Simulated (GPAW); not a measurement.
# F K edges of 7 compounds: what sets the onset?

Does the rising F K edge follow the band gap or the bond length? All spectra come from one set-up (GPAW, PBE, full core hole (charged cell), supercells with 5.5 to 7.6 Å between holes, Gaussian full width 0.9 eV up to 4 eV, rising linearly to 3.5 eV at 25 eV, without spin-orbit coupling).

The database entry behind the starting cell is an old determination (1935), so it need not match the best structure at ambient conditions.

### Step 1. The compounds, by rising edge

| crystal | nearest neighbours | gap on the mesh (eV) | own zero (eV) | rising edge (eV) | area from −2 to 6 eV about the zero | first maximum above the zero (eV) |
| --- | --- | --- | --- | --- | --- | --- |
| TlF (Fmmm) | 2 Tl at 2.59 Å, 2 Tl at 2.75 Å and 2 Tl at 3.04 Å | 1.87 | 681.9 | 682.7 | 5.8 | 1.9 |
| PbF2 (Fluorocronite, Fm-3m) | 4 Pb at 2.57 Å | 4.39 | 684.1 | 684.3 | 6.4 | 0.9 |
| CdF2 (Fm-3m) | 4 Cd at 2.33 Å | 3.07 | 682.3 | 685.0 | 4.3 | 3.9 |
| BaF2 (Frankdicksonite, Fm-3m) | 4 Ba at 2.68 Å | 6.80 | 685.3 | 685.6 | 7.6 | 0.9 |
| CaF2 (Fluorite, Fm-3m) | 4 Ca at 2.37 Å | 7.28 | 686.1 | 686.9 | 6.6 | 1.5 |
| KMgF3 (Pm-3m) | 2 Mg at 1.99 Å | 7.32 | 686.5 | 688.6 | 8.1 | 3.4 |
| LiF (Griceite, Fm-3m) | 6 Li at 2.01 Å | 9.06 | 687.4 | 689.4 | 10.5 | 4.3 |

The rising edge is where the scaled intensity first reaches 0.6 (total-energy differences plus the lowest empty eigenvalue of the charged cell, less 10.0 eV, the free-atom term for the hole's spin). Curves have a mean of 1 over their first 20 eV.

The spectra, energy from 681.9 eV:

| E (eV) | TlF | PbF2 | CdF2 | BaF2 | CaF2 | KMgF3 | LiF |
| --- | --- | --- | --- | --- | --- | --- | --- |
| -2.0 | 0.00 | 0.00 | 0.00 | 0.00 | 0.00 | 0.00 | 0.00 |
| -0.5 | 0.01 | 0.00 | 0.00 | 0.00 | 0.00 | 0.00 | 0.00 |
| 1.0 | 0.95 | 0.00 | 0.03 | 0.00 | 0.00 | 0.00 | 0.00 |
| 2.5 | 1.17 | 0.93 | 0.29 | 0.00 | 0.00 | 0.00 | 0.00 |
| 4.0 | 1.15 | 1.68 | 2.03 | 1.43 | 0.01 | 0.00 | 0.00 |
| 5.5 | 0.68 | 0.88 | 0.49 | 0.57 | 1.97 | 0.04 | 0.03 |
| 7.0 | 0.21 | 0.09 | 1.29 | 1.83 | 1.51 | 1.32 | 0.23 |
| 8.5 | 0.17 | 0.30 | 0.90 | 0.90 | 0.64 | 2.66 | 2.63 |
| 10.0 | 0.57 | 0.33 | 1.88 | 0.55 | 0.44 | 1.65 | 2.71 |
| 11.5 | 1.09 | 1.19 | 1.15 | 0.88 | 1.56 | 1.55 | 2.74 |
| 13.0 | 1.40 | 1.68 | 0.38 | 0.71 | 0.97 | 1.11 | 1.31 |
| 14.5 | 1.79 | 1.95 | 0.43 | 0.73 | 1.22 | 0.82 | 0.71 |
| 16.0 | 1.87 | 0.94 | 0.89 | 0.73 | 0.79 | 0.43 | 1.16 |
| 17.5 | 1.24 | 0.54 | 1.32 | 1.03 | 0.77 | 0.34 | 0.82 |
| 19.0 | 0.85 | 0.60 | 1.75 | 1.04 | 0.79 | 0.45 | 0.23 |
| 20.5 | 1.05 | 0.91 | 1.31 | 1.09 | 0.85 | 0.80 | 0.19 |
| 22.0 | 1.28 | 1.22 | 0.76 | 1.16 | 1.06 | 1.07 | 0.16 |
| 23.5 | 1.12 | 1.43 | 0.48 | 0.72 | 0.81 | 1.00 | 0.16 |
| 25.0 | 0.94 | 1.40 | 0.44 | 0.61 | 0.50 | 0.93 | 0.25 |
| 26.5 | 0.97 | 1.12 | 0.62 | 0.94 | 0.41 | 1.08 | 0.50 |
| 28.0 | 1.05 | 1.10 | 0.90 | 1.17 | 0.54 | 0.99 | 0.76 |
| 29.5 | 1.06 | 1.27 | 1.08 | 1.05 | 0.90 | 0.85 | 1.05 |
| 31.0 | 1.12 | 1.32 | 1.33 | 1.05 | 1.28 | 0.82 | 1.68 |

### Step 2. Reading

The rising edge spans 6.7 eV, from TlF (Fmmm) to LiF (Griceite, Fm-3m). Its correlation with the gap is strong (r = +0.92, slope +0.83 eV per eV), and that with the nearest distance strong (r = -0.84). The zeros themselves follow the gap with a slope of +0.80 (r = +0.99). The curves also reach 0.6 at different heights above their zeros (0.2 to 2.7 eV), depending on how much absorber p character the lowest empty bands hold. Predicting each rising edge from a line through the other rows misses by 1.1 eV on average, against 2.2 eV for the others' mean, so the gap is a useful guide here. Farthest from the straight line in the gap is BaF2 (Frankdicksonite, Fm-3m) (-1.4 eV). With 7 compounds this is a sample, not a law.

 Lifetime broadening is put in by hand, and intensities beyond about 20 eV depend on it. Meshes are coarse enough for small ripples in TlF (Fmmm), PbF2 (Fluorocronite, Fm-3m), CdF2 (Fm-3m), BaF2 (Frankdicksonite, Fm-3m), CaF2 (Fluorite, Fm-3m), KMgF3 (Pm-3m) and LiF (Griceite, Fm-3m). Some cells keep the holes under 6.5 Å apart, so shapes are probably not fully converged. The structures are entries of the Crystallography Open Database, used as given.

Measured cost of this study's runs, whether or not they are used above (GPAW, PBE, cutoff 500 eV), on shared hosts:

| run | formula | atoms | k-mesh | spectrum's k-mesh | empty bands | core hole | hardware | runs | wall time |
| --- | --- | --- | --- | --- | --- | --- | --- | --- | --- |
| SCF | CaF2; PbF2; KMgF3 | 3 to 20 | 2×2×2 to 8×8×8 | – | – | – | 4 MPI ranks of Arm Neoverse V2 | 6 | 4.7 to 38 s each |
| core-level spectrum | CaF2; PbF2; KMgF3 | 12 to 20 | 2×2×2 to 4×4×4 | 3×3×2 to 4×4×4 | 100 to 188 | FCH | 4 MPI ranks of Arm Neoverse V2 | 3 | 80 s to 3.6 min each |
| SCF | LiF | 2 to 16 | 4×4×4 to 11×11×11 | – | – | – | 4 MPI ranks of Intel Xeon Platinum 8488C (Sapphire Rapids) | 6 | 3.5 to 9.9 s each |
| core-level spectrum | LiF | 16 | 4×4×4 | 5×5×5 | 81 | FCH | 4 MPI ranks of Intel Xeon Platinum 8488C (Sapphire Rapids) | 1 | 24 s |
| SCF | TlF | 2 to 8 | 4×4×4 to 8×8×8 | – | – | – | 4 MPI ranks of Intel Xeon Platinum 8375C at 2.90GHz (Ice Lake) | 2 | 9 to 22 s each |
| core-level spectrum | TlF | 8 | 4×4×4 | 5×5×5 | 106 | FCH | 4 MPI ranks of Intel Xeon Platinum 8375C at 2.90GHz (Ice Lake) | 1 | 82 s |
| SCF | CdF2 | 3 to 18 | 4×3×4 to 8×8×8 | – | – | – | 4 MPI ranks of Arm Neoverse N1 | 2 | 8.3 s to 2.4 min each |
| core-level spectrum | CdF2 | 18 | 4×3×4 | 4×4×4 | 142 | FCH | 4 MPI ranks of Arm Neoverse N1 | 1 | 7.9 min |
| SCF | BaF2 | 3 to 18 | 3×3×3 to 7×7×7 | – | – | – | 4 MPI ranks of Arm Neoverse V1 | 2 | 6.5 s to 1.8 min each |
| core-level spectrum | BaF2 | 18 | 3×3×3 | 4×3×4 | 215 | FCH | 4 MPI ranks of Arm Neoverse V1 | 1 | 7.3 min |

[Hosts, paths, dates, database ids (printed as entryN), source tags and the programs' standing remarks are cut or masked in the printed files.]
